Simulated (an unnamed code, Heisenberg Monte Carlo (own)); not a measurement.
# CrCuO2: checking a spin model with pencil and paper

Given the computed couplings of CrCuO2, work out by hand what they imply, and check the program's own numbers.

Program: the unnamed code. Level of theory: PBE with U = 3.5 eV on Cr d and U = 6 eV on Cu d; plane-wave spin-polarised DFT, collinear, PAW, exchange couplings from one run's states; PAW set soft_1. Results are calculated unless marked as measured.

**Measured values to reproduce.**

For CuCrO2, delafossite, rhombohedral (polycrystalline, solid-state reaction), “Influence of Mg, Ag and Al substitutions on the magnetic excitations in the triangular-lattice antiferromagnet CuCrO2” (2012, arxiv:1208.6353) gives, by specific heat: ordering temperature (Neel temperature of 3D antiferromagnetic order) 24 K.

In doubt: couplings from runs with rigid moments are approximate, which bears on exchange couplings and what follows from them.

## Step 1: The starting structure

It takes space group R-3m (No. 166, trigonal). The conventional cell has a = 2.973 Å, b = 2.973 Å, c = 17.100 Å, α = 90.00°, β = 90.00°, γ = 120.00°. Cr has 6 O at 1.99 Å nearest. Nearest to Cu lie 2 O at 1.85 Å. Nearest to O lie 1 Cu at 1.85 Å and 3 Cr at 1.99 Å. Farther neighbours and most contacts between anions are not listed.

## Step 2: What the run gave

input.yaml reads:

```yaml
crystal:
  lattice:
    - [2.9734, 1.7166932904, 11.4]
    - [0.0, 1.7166932904, 11.4]
    - [1.4867, -0.8583466452, 11.4]
  atoms:
    - { symbol: Cr, position: [0.75, 0.5, 0.5], spin: 2.5 }
    - { symbol: Cr, position: [0.25, 0.5, 0.5], spin: -2.5 }
    - { symbol: Cu, position: [0.0, 0.0, 0.0] }
    - { symbol: Cu, position: [0.5, 0.0, 0.0] }
    - { symbol: O, position: [0.94604, 0.10792, 0.10792] }
    - { symbol: O, position: [0.44604, 0.10792, 0.10792] }
    - { symbol: O, position: [0.55396, 0.89208, 0.89208] }
    - { symbol: O, position: [0.05396, 0.89208, 0.89208] }
magnetization:
  spin_polarized: true
kpoints:
  mp_grid: { grid: [5, 10, 10] }
  band_path:
    path:
      - [0.0, 0.0, 0.0]
      - [0.5, 0.5, 0.5]
      - [1.1591078387, 0.8295539193, 0.5]
      - [0.8408921613, 0.5, 0.1704460807]
      - [0.5, 0.5, 0.0]
      - [0.0, 0.0, 0.0]
      - [0.6704460807, 0.3352230403, 0.0]
    npoints: 11
hamiltonian:
  xc: pbe
  hubbard:
    sites:
      - { species: Cr, l: d, u_eff: 3.5, starting_ns: occupation_matrices }
      - { species: Cu, l: d, u_eff: 6.0, starting_ns: occupation_matrices }
    projectors: ortho-atomic
  pseudopotentials: { kind: paw, paw: { folder: soft_1 } }
scf:
  occupations: { method: fermi_dirac, width: 0.05 }
  lower_state_search: "off"
output:
  write_bands: true
  eigenstates:
    nscf_kmesh: { grid: [7, 14, 14] }
    top_band: c90
    exchange_couplings: { magnetic: [{ species: Cr }] }
checkpoint:
  read: ground.run
```

Run with:

```console
> dft run input.yaml --threads 4 --pin off --max-ram 8192MiB --backend cpu --events-out ev --progress --plain --runs-dir out
```

Numbers of over 12 decimals in the logs are rounded to 6 here.

Log:

```text
[...]
k-point 1 ↑: bands = [... 41 lower, 9.1717, 9.4850, 9.7863, 9.9406, 13.6004, 14.0914, 14.5022, 14.5899, ... 8 higher]
  k-point 2 ↑: bands = [... 41 lower, 9.0904, 9.3888, 9.9072, 10.0200, 13.3889, 13.9439, 14.4446, 14.4875, ... 8 higher]
  k-point 57 ↓: bands = [... 41 lower, 9.1615, 9.6829, 10.0558, 10.3882, 13.8809, 13.9893, 14.4985, 14.6749, ... 8 higher]
Occupation matrices written to <dir>
[key lines of the parts left out:]
SCF converged after 18 iterations
Magnetization: 0.0000 μB (45.0000 up, 45.0000 down)
Free energy (F): -22271.638017 eV
Fermi energy:    11.785174 eV
```

Run time: 3.4 min. Hardware: 4 threads of Intel Xeon Platinum 8488C (Sapphire Rapids), shared host; peak memory 3 GiB.

No rotation is typed; constrained moments failed or did not fit here, and the run fell back to rigid ones.

This run about the antiferromagnetic state, at rigid moments, gave the couplings below. The convention is E = −Σ J_ij e_i·e_j over ordered pairs of unit vectors, so every pair counts twice and J > 0 favours parallel moments. The Cr atoms that carry the moments see the same couplings, so one of them stands for all; s is +1 for neighbours whose moment is parallel in this state and −1 for opposed ones.

```csv
distance (Å),neighbours z,s,J (meV)
2.97,6,+1,0.729
5.15,6,+1,0.0587
5.95,6,+1,-0.174
5.95,6,-1,0.00609
6.65,6,-1,-0.0239
7.29,12,-1,-0.0334
```

Shells beyond 7.29 Å are left out: from this cut on the running sum stays, over the next shells, within 2.5 % of the sum out to 11.5 Å, so closeness to the program's value is partly built in; the exercise shows the formula.

## Step 3: The molecular field

In mean field each spin sees h = 2 J₀ m along its own direction, with J₀ = Σ z s J (the 2 comes from counting each pair twice). For classical unit spins m = coth x − 1/x with x = h/k_BT, which is x/3 for small x, so order sets in at k_BT = 2 J₀/3.

| distance (Å) | z × s × J | term (meV) | running J₀ (meV) | 2 J₀/3k_B (K) |
| --- | --- | --- | --- | --- |
| 2.97 | 6 × (+1) × (0.729) | 4.37 | 4.37 | 33.8 |
| 5.15 | 6 × (+1) × (0.0587) | 0.352 | 4.73 | 36.6 |
| 5.95 | 6 × (+1) × (-0.174) | -1.04 | 3.68 | 28.5 |
| 5.95 | 6 × (-1) × (0.00609) | -0.0365 | 3.65 | 28.2 |
| 6.65 | 6 × (-1) × (-0.0239) | 0.143 | 3.79 | 29.3 |
| 7.29 | 12 × (-1) × (-0.0334) | 0.401 | 4.19 | 32.4 |

With k_B = 0.08617 meV/K: T = 2 × 4.190 / (3 × 0.08617) = 32.4 K. The program, summing all shells, gives 32.5 K.

## Step 4: What came out

```
J₀ from the table                     : 4.19 meV
mean-field temperature by hand        : 32.4 K
mean-field temperature of the program : 32.5 K
```

The table gives J₀ = 4.19 meV and a mean-field temperature of 32.4 K, 0.11 % from the program's value. Summed by distance, the neighbours at 2.97 Å support the order most, with 4.37 meV. The negative terms, 2 of 6, work against the order and lower J₀ by 1.08 meV together. Fluctuations lower the estimate: 17.8 K by Tyablikov and 19.9 K by Monte Carlo (own code), smoothed heat-capacity peak, against 32.5 K in mean field.

What this leaves open: The temperatures are classical; quantum spins would order higher, so which level comes nearest to experiment can rest on a cancellation. On simple test lattices, Monte Carlo cells of this size put the heat-capacity peak about 5 % under the transition. This exercise is set only for crystals whose listed pairs give the program's mean-field value within 4 %, so that agreement is no test of the method. Temperatures are for classical spins of fixed length. Couplings at rigid moments can miss size and sign. The cell is a database entry; whether it is the phase that this substance takes at low temperature was not checked, so the results belong to this structure alone. The program's own search for lower states was off in the run that this rests on.

Computed beside measured:

| quantity | measured | mean field, by hand | Tyablikov | Monte Carlo (own code), smoothed heat-capacity peak |
| --- | --- | --- | --- | --- |
| ordering temperature (K) | 24 | 32.4 (+35.1 %) | 17.8 (-25.8 %) | 19.9 (-17.0 %) |

Measured values from arxiv:1208.6353 (2012).

Verdict: For the ordering temperature, of the levels listed nearest comes Monte Carlo (own code), smoothed heat-capacity peak (-17.0 %) and farthest mean field, by hand (+35.1 %). No cell relaxation is part of this session.

[Logs and program files are shortened in this print: banners, set-up blocks, solver, clock and traceback lines can be left out without a mark of their own.]

[Logs are printed without paths, hosts, clocks, repeated set-up lines and the standing remarks that a program may print on its own settings, such as how far it seeks lower states.]

[Hosts, paths, dates, database ids (printed as entryN), source tags and the programs' standing remarks are cut or masked in the printed files.]

[Where a cell is said to come from a database of computed structures, the database is the Materials Project.]
